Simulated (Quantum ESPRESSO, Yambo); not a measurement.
# BN (P6_3mc): G0W0 with Yambo, start to end, part 2 of 3

How does a plane-wave GW calculation on BN (P6_3mc) run from the first input to the gap?

Quantum ESPRESSO 7.5 and Yambo 5.3.0; PBE and many-body steps on it, plane waves. Known limits of the many-body steps: not at the basis limit; coarse k mesh.

So far. Step 2 (Ground state): The gap is indirect, with the least direct gap 3.13 eV higher. Step 3 (Bands along the symmetry lines): The gap is 5.280 eV, as in the run before at this level.

The database entry behind the starting cell has ideal inner coordinates that were not refined, so it need not match the best structure at ambient conditions.

## (4) Empty states on the mesh, 6×6×4 mesh, 61 bands

Level of this step: DFT, PBE, plane waves, norm-conserving pseudopotentials (Quantum ESPRESSO).

The sums over transitions need many empty states on a uniform mesh; this step solves for them.

The input, pw.in:

```
&control
  calculation = 'nscf'
  prefix = 'x'
  outdir = 'o'
  pseudo_dir = 'pseudo'
/
&system
  ibrav = 0
  nat = 4
  ntyp = 2
  ecutwfc = 72.0
  nbnd = 61
  force_symmorphic = .true.
/
&electrons
  conv_thr = 1e-9
  electron_maxstep = 80
  diago_full_acc = .true.
  diago_thr_init = 5e-6
/
ATOMIC_SPECIES
  B 10.81 B.upf
  N 14.007 N.upf
CELL_PARAMETERS angstrom
  2.5360000000 -0.0000000000 0.0000000000
  -1.2680000000 2.1962404240 0.0000000000
  0.0000000000 0.0000000000 4.1990000000
ATOMIC_POSITIONS crystal
  B 0.6666666667 0.3333333333 0.0000000000
  B 0.3333333333 0.6666666667 0.5000000000
  N 0.6666666667 0.3333333333 0.3750000000
  N 0.3333333333 0.6666666667 0.8750000000
K_POINTS automatic
  6 6 4 0 0 0
```

The run is started by

```sh
> OMP_NUM_THREADS=1 mpirun -n 4 pw.x -nk 4 -in pw.in > pw.out
```

Output:

```text
[banner, memory and clock lines left out]
Program PWSCF v.7.5 starts

     Atomic positions and unit cell read from directory:
     o/x.save/

     Message from routine setup:
     using ibrav=0 with symmetry is DISCOURAGED, use correct ibrav instead

     G-vector sticks info

     bravais-lattice index     =            0
     lattice parameter (alat)  =       4.7923  a.u.
     unit-cell volume          =     157.8235 (a.u.)^3
     number of atoms/cell      =            4
     number of atomic types    =            2
     number of electrons       =        16.00
     number of Kohn-Sham states=           61
     kinetic-energy cutoff     =      72.0000  Ry
     charge density cutoff     =     288.0000  Ry
     Exchange-correlation= PBE
                           (   1   4   3   4   0   0   0)

     celldm(1)=   4.792345  celldm(2)=   0.000000  celldm(3)=   0.000000
     celldm(4)=   0.000000  celldm(5)=   0.000000  celldm(6)=   0.000000

     crystal axes: (cart. coord. in units of alat)
               a(1) = (   1.000000  -0.000000   0.000000 )
               a(2) = (  -0.500000   0.866025   0.000000 )
               a(3) = (   0.000000   0.000000   1.655757 )

     reciprocal axes: (cart. coord. in units 2 pi/alat)
               b(1) = (  1.000000  0.577350 -0.000000 )
               b(2) = (  0.000000  1.154701 -0.000000 )
               b(3) = ( -0.000000 -0.000000  0.603953 )
     Pseudo is Norm-conserving + core correction, Zval =  3.0
     Generated using ONCVPSP code by D. R. Hamann
     Using radial grid of 1534 points,  4 beta functions with:
     Pseudo is Norm-conserving + core correction, Zval =  5.0
     Generated using ONCVPSP code by D. R. Hamann
     Using radial grid of 1058 points,  4 beta functions with:
     B                 3.00    10.81000     B ( 1.00)
     N                 5.00    14.00700     N ( 1.00)

      6 Sym. Ops. (no inversion) found

   Cartesian axes

     site n.     atom                  positions (alat units)
         1        B      tau(   1) = (   0.5000000   0.2886751   0.0000000  )
         2        B      tau(   2) = (  -0.0000000   0.5773503   0.8278785  )
         3        N      tau(   3) = (   0.5000000   0.2886751   0.6209089  )
         4        N      tau(   4) = (  -0.0000000   0.5773503   1.4487875  )

     number of k points=    24
                       cart. coord. in units 2pi/alat
        k(    1) = (   0.0000000   0.0000000   0.0000000), wk =   0.0138889
        k(    2) = (   0.0000000   0.0000000   0.1509883), wk =   0.0277778
        k(    3) = (   0.0000000   0.0000000  -0.3019767), wk =   0.0138889
[...]
[... 12 further rows ...]
        k(   23) = (   0.0000000  -0.3849002   0.1509883), wk =   0.0833333
        k(   24) = (  -0.1666667  -0.4811252   0.1509883), wk =   0.1666667

     Dense  grid:    13033 G-vectors     FFT dimensions: (  25,  25,  45)

     The potential is recalculated from file :
     o/x.save/charge-density

     Starting wfcs are   16 randomized atomic wfcs +   45 random wfcs

     Band Structure Calculation

     End of band structure calculation

          k = 0.0000 0.0000 0.0000 (  1677 PWs)   bands (ev):

    -9.0277  -4.8278   0.4690   9.3336   9.3336  11.2204  11.4677  11.4677
    19.9725  19.9725  20.1434  21.2273  22.4614  23.5133  23.5133  27.7877
    33.3682  33.3682  33.3719  35.8972  37.4573  38.1602  38.1602  40.0798
[...]
95.4068  96.4745  96.4745  97.9832  97.9832

          k = 0.0000 0.0000 0.1510 (  1623 PWs)   bands (ev):

[...]
92.8944  92.8944  94.1479  94.6990  98.6100

          k = 0.0000 0.0000-0.3020 (  1642 PWs)   bands (ev):

[...]
78.4227  78.4227  78.4227  78.4227  82.4444  82.4444  85.6577  85.6577
    85.6577  85.6577  85.6747  85.6747  88.9485  88.9485  89.8075  89.8075
    89.8075  89.8075  94.2149  94.2149  99.4580

          k = 0.0000 0.1925 0.0000 (  1653 PWs)   bands (ev):

     [... further k-points ...]

     highest occupied, lowest unoccupied level (ev):    11.4677   16.7478

     XML data file, pseudopotentials, collected wavefunctions
```

It took 4.2 s on 4 MPI ranks of Arm Neoverse V1, shared host; peak memory 0.2 GiB.

Numbers from this step:

```
gap                                                           : 5.280 eV
k of the valence top                                          : 0, 0, 0
k of the conduction bottom                                    : 0.3333, 0.3333, 0
least direct gap                                              : 8.451 eV
k points computed                                             : 24
lowest point of the top converged band, above the valence top : 82.9174 eV
```

On this mesh the gap is 5.280 eV.

## (5) Conversion and set-up

This step: Yambo 5.3.0; conversion and set-up on PBE, plane waves, norm-conserving pseudopotentials.

The states are converted to the many-body program's format and the q mesh is built.

The run is started by

```sh
> (cd o/x.save; p2y > p2y.log; mv SAVE ../..); yambo > setup.log
```

Output:

```text
 Yambo, version 5.3.0

 [02] CORE Variables Setup
 =========================

  [02.01] Unit cells
  ==================

  Cell kind             :  HCP
  Atoms in the cell     :  B  N
  number of B  atoms    :  2
  number of N  atoms    :  2

  List of atomic masses
  Mass of B     :  10.81000
  Mass of N     :  14.00700

  List of atomic coordinates    : [cc]
  B1       :  2.396173  1.383431  0.000000  order 1
  B2       : -0.23962E-09   2.7669       3.9675      order 2
  N1       :  2.396173  1.383431  2.975610  order 3
  N2       : -0.23962E-09   2.7669       6.9431      order 4

  Alat factors          :  4.792345  4.150293  7.934960 [a.u.]
  Direct lattice volume :  157.8235 [a.u.]
  Direct lattice vectors:  A[ 1 ]  A[ 2 ]  A[ 3 ]
   A[ 1 ]:  1.000000 -0.000000  0.000000  [iru]
   4.792345 -0.000000  0.000000  [cc]
   A[ 2 ]: -0.500000  1.000000  0.000000  [iru]
  -2.396173  4.150293  0.000000  [cc]
   A[ 3 ]:  0.000000  0.000000  1.000000  [iru]
   0.000000  0.000000  7.934960  [cc]

  Recip. lattice volume :  1.571694 [a.u.]
  Recip. lattice vectors:  B[ 1 ]  B[ 2 ]  B[ 3 ]
   B[ 1 ]:  1.000000  0.500000  0.000000  [iku]
   1.311088  0.756957 -0.000000  [cc]
   B[ 2 ]:  0.000000  1.000000  0.000000  [iku]
   0.000000  1.513914 -0.000000  [cc]
   B[ 3 ]:  0.000000  0.000000  1.000000  [iku]
  -0.000000 -0.000000  0.791836  [cc]

  [02.02] Symmetries
  ==================

  Inversion symmetry    : yes
  Spatial inversion     : no
  Inversion index       :   7
  K-space Time-reversal : yes
  Magnetic symmetries   : no
  Time-reversal derived K-space symmetries:   7  12
  Group table correct   : yes
  Symmetries units      :  [cc]

   [S  1]:   1.0000       0.0000       0.0000      0.75467E-16   1.0000       0.0000       0.0000       0.0000       1.0000
   [S  2]: -0.500000  0.866025  0.000000 -0.866025 -0.500000  0.000000  0.000000  0.000000  1.000000
   [S  3]: -0.500000 -0.866025  0.000000  0.866025 -0.500000  0.000000  0.000000  0.000000  1.000000
   [S  4]:  -1.0000       0.0000       0.0000     -0.28947E-15   1.0000       0.0000       0.0000       0.0000       1.0000
   [S  5]:  0.500000  0.866025  0.000000  0.866025 -0.500000  0.000000  0.000000  0.000000  1.000000
   [S  6]:  0.500000 -0.866025  0.000000 -0.866025 -0.500000  0.000000  0.000000  0.000000  1.000000
   [S* 7]:  -1.0000      -0.0000      -0.0000     -0.75467E-16  -1.0000      -0.0000      -0.0000      -0.0000      -1.0000
   [S* 8]:  0.500000 -0.866025 -0.000000  0.866025  0.500000 -0.000000 -0.000000 -0.000000 -1.000000
   [S* 9]:  0.500000  0.866025 -0.000000 -0.866025  0.500000 -0.000000 -0.000000 -0.000000 -1.000000
   [S*10]:   1.0000      -0.0000      -0.0000      0.28947E-15  -1.0000      -0.0000      -0.0000      -0.0000      -1.0000
   [S*11]: -0.500000 -0.866025 -0.000000 -0.866025  0.500000 -0.000000 -0.000000 -0.000000 -1.000000
[...]
K [24]         [rlu]: -0.166667 -0.333333  0.250000
         WF components:  1618

  [02.05] Energies & Occupations
  ==============================

  [X] === General ===
  [X] Electronic Temperature                        :  0.000000  0.000000 [eV K]
  [X] Bosonic    Temperature                        :  0.000000  0.000000 [eV K]
  [X] Finite Temperature mode                       : no
  [X] El. density                                   :  0.68414E+24 [cm-3]
  [X] Fermi Level                                   :  11.46775 [eV]

  [X] === Gaps and Widths ===
  [X] Conduction Band Min                           :  5.280042 [eV]
  [X] Valence Band Max                              :  0.000000 [eV]
  [X] Filled Bands                                  :   8
  [X] Empty Bands                                   :    9   61
  [X] Direct Gap                                    :  8.451475 [eV]
  [X] Direct Gap localized at k                     :   4
  [X] Indirect Gap                                  :  5.280042 [eV]
  [X] Indirect Gap between kpts                     :   1  19
  [X] Last valence band width                       :  5.444693 [eV]
  [X] 1st conduction band width                     :  4.397410 [eV]

  E @ K [ 1]:  [eV]
   -20.4954     -16.2955     -10.9988     -2.13411     -2.13411    -0.247371    -0.681658E-7   0.00000
    8.50470   8.50470   8.67565   9.75956  10.99361  12.04558  12.04558  16.31992
  occ @ K [ 1]
   2.000000  2.000000  2.000000  2.000000  2.000000  2.000000  2.000000  2.000000
[...]
E @ K [ 2]:  [eV]
[...]
occ @ K [ 2]
[...]
E @ K [ 3]:  [eV]
[...]
occ @ K [ 3]
[...]
E @ K [ 8]:  [eV]
[...]
occ @ K [ 8]
[...]
E @ K [ 9]:  [eV]
[...]
occ @ K [ 9]
[...]
E @ K [10]:  [eV]
[...]
occ @ K [10]
[...]
E @ K [11]:  [eV]
[...]
occ @ K [11]
[...]
E @ K [12]:  [eV]
[...]
occ @ K [12]
[...]
E @ K [13]:  [eV]
[...]
occ @ K [13]
[...]
E @ K [14]:  [eV]
[...]
occ @ K [14]
[...]
[... 9 further k-points ...]
  E @ K [24]:  [eV]
[...]
occ @ K [24]
   2.000000  2.000000  2.000000  2.000000  2.000000  2.000000  2.000000  2.000000
   0.000000  0.000000  0.000000  0.000000  0.000000  0.000000  0.000000  0.000000

 [03] Transferred momenta grid and indexing
 ==========================================

 IBZ Q-points                                      :  24
 BZ  Q-points                                      :  144

 K/Q-points units:
 rlu = crystal or reduced units; cc = cartesian coordinates; iku = interal k-units

 Q [ 1]         [rlu]:  0.000000  0.000000  0.000000
 Q [ 2]         [rlu]:  0.000000  0.000000  0.250000
 Q [ 3]         [rlu]:  0.000000  0.000000 -0.500000
[...]
Q [ 8]         [rlu]:  0.29047E-16  0.33333      0.25000
 Q [ 9]         [rlu]:  0.29047E-16  0.33333     -0.50000
 Q [10]         [rlu]: -0.43571E-16 -0.50000       0.0000
     [... 12 further rows ...]
 Q [23]         [rlu]: -0.29047E-16 -0.33333      0.25000
 Q [24]         [rlu]: -0.166667 -0.333333  0.250000

  [03.01] X indexes
  =================

   [03.01.01] Sigma indexes
   ========================

 [06] Game Over & Game summary
```

Hardware: 1 MPI rank.

(Part 2 of 3 ends here.)

[Paths, hosts, dates, memory and timing lines, banners, echoed tables and standing remarks are left out of the program output.]

[Logs are printed without paths, hosts, clocks, repeated set-up lines and the standing remarks that a program may print on its own settings, such as how far it seeks lower states.]

[Runs of the session that timed out or met a known fault of the program may be left out.]

[Hosts, paths, dates, database ids (printed as entryN), source tags and the programs' standing remarks are cut or masked in the printed files.]
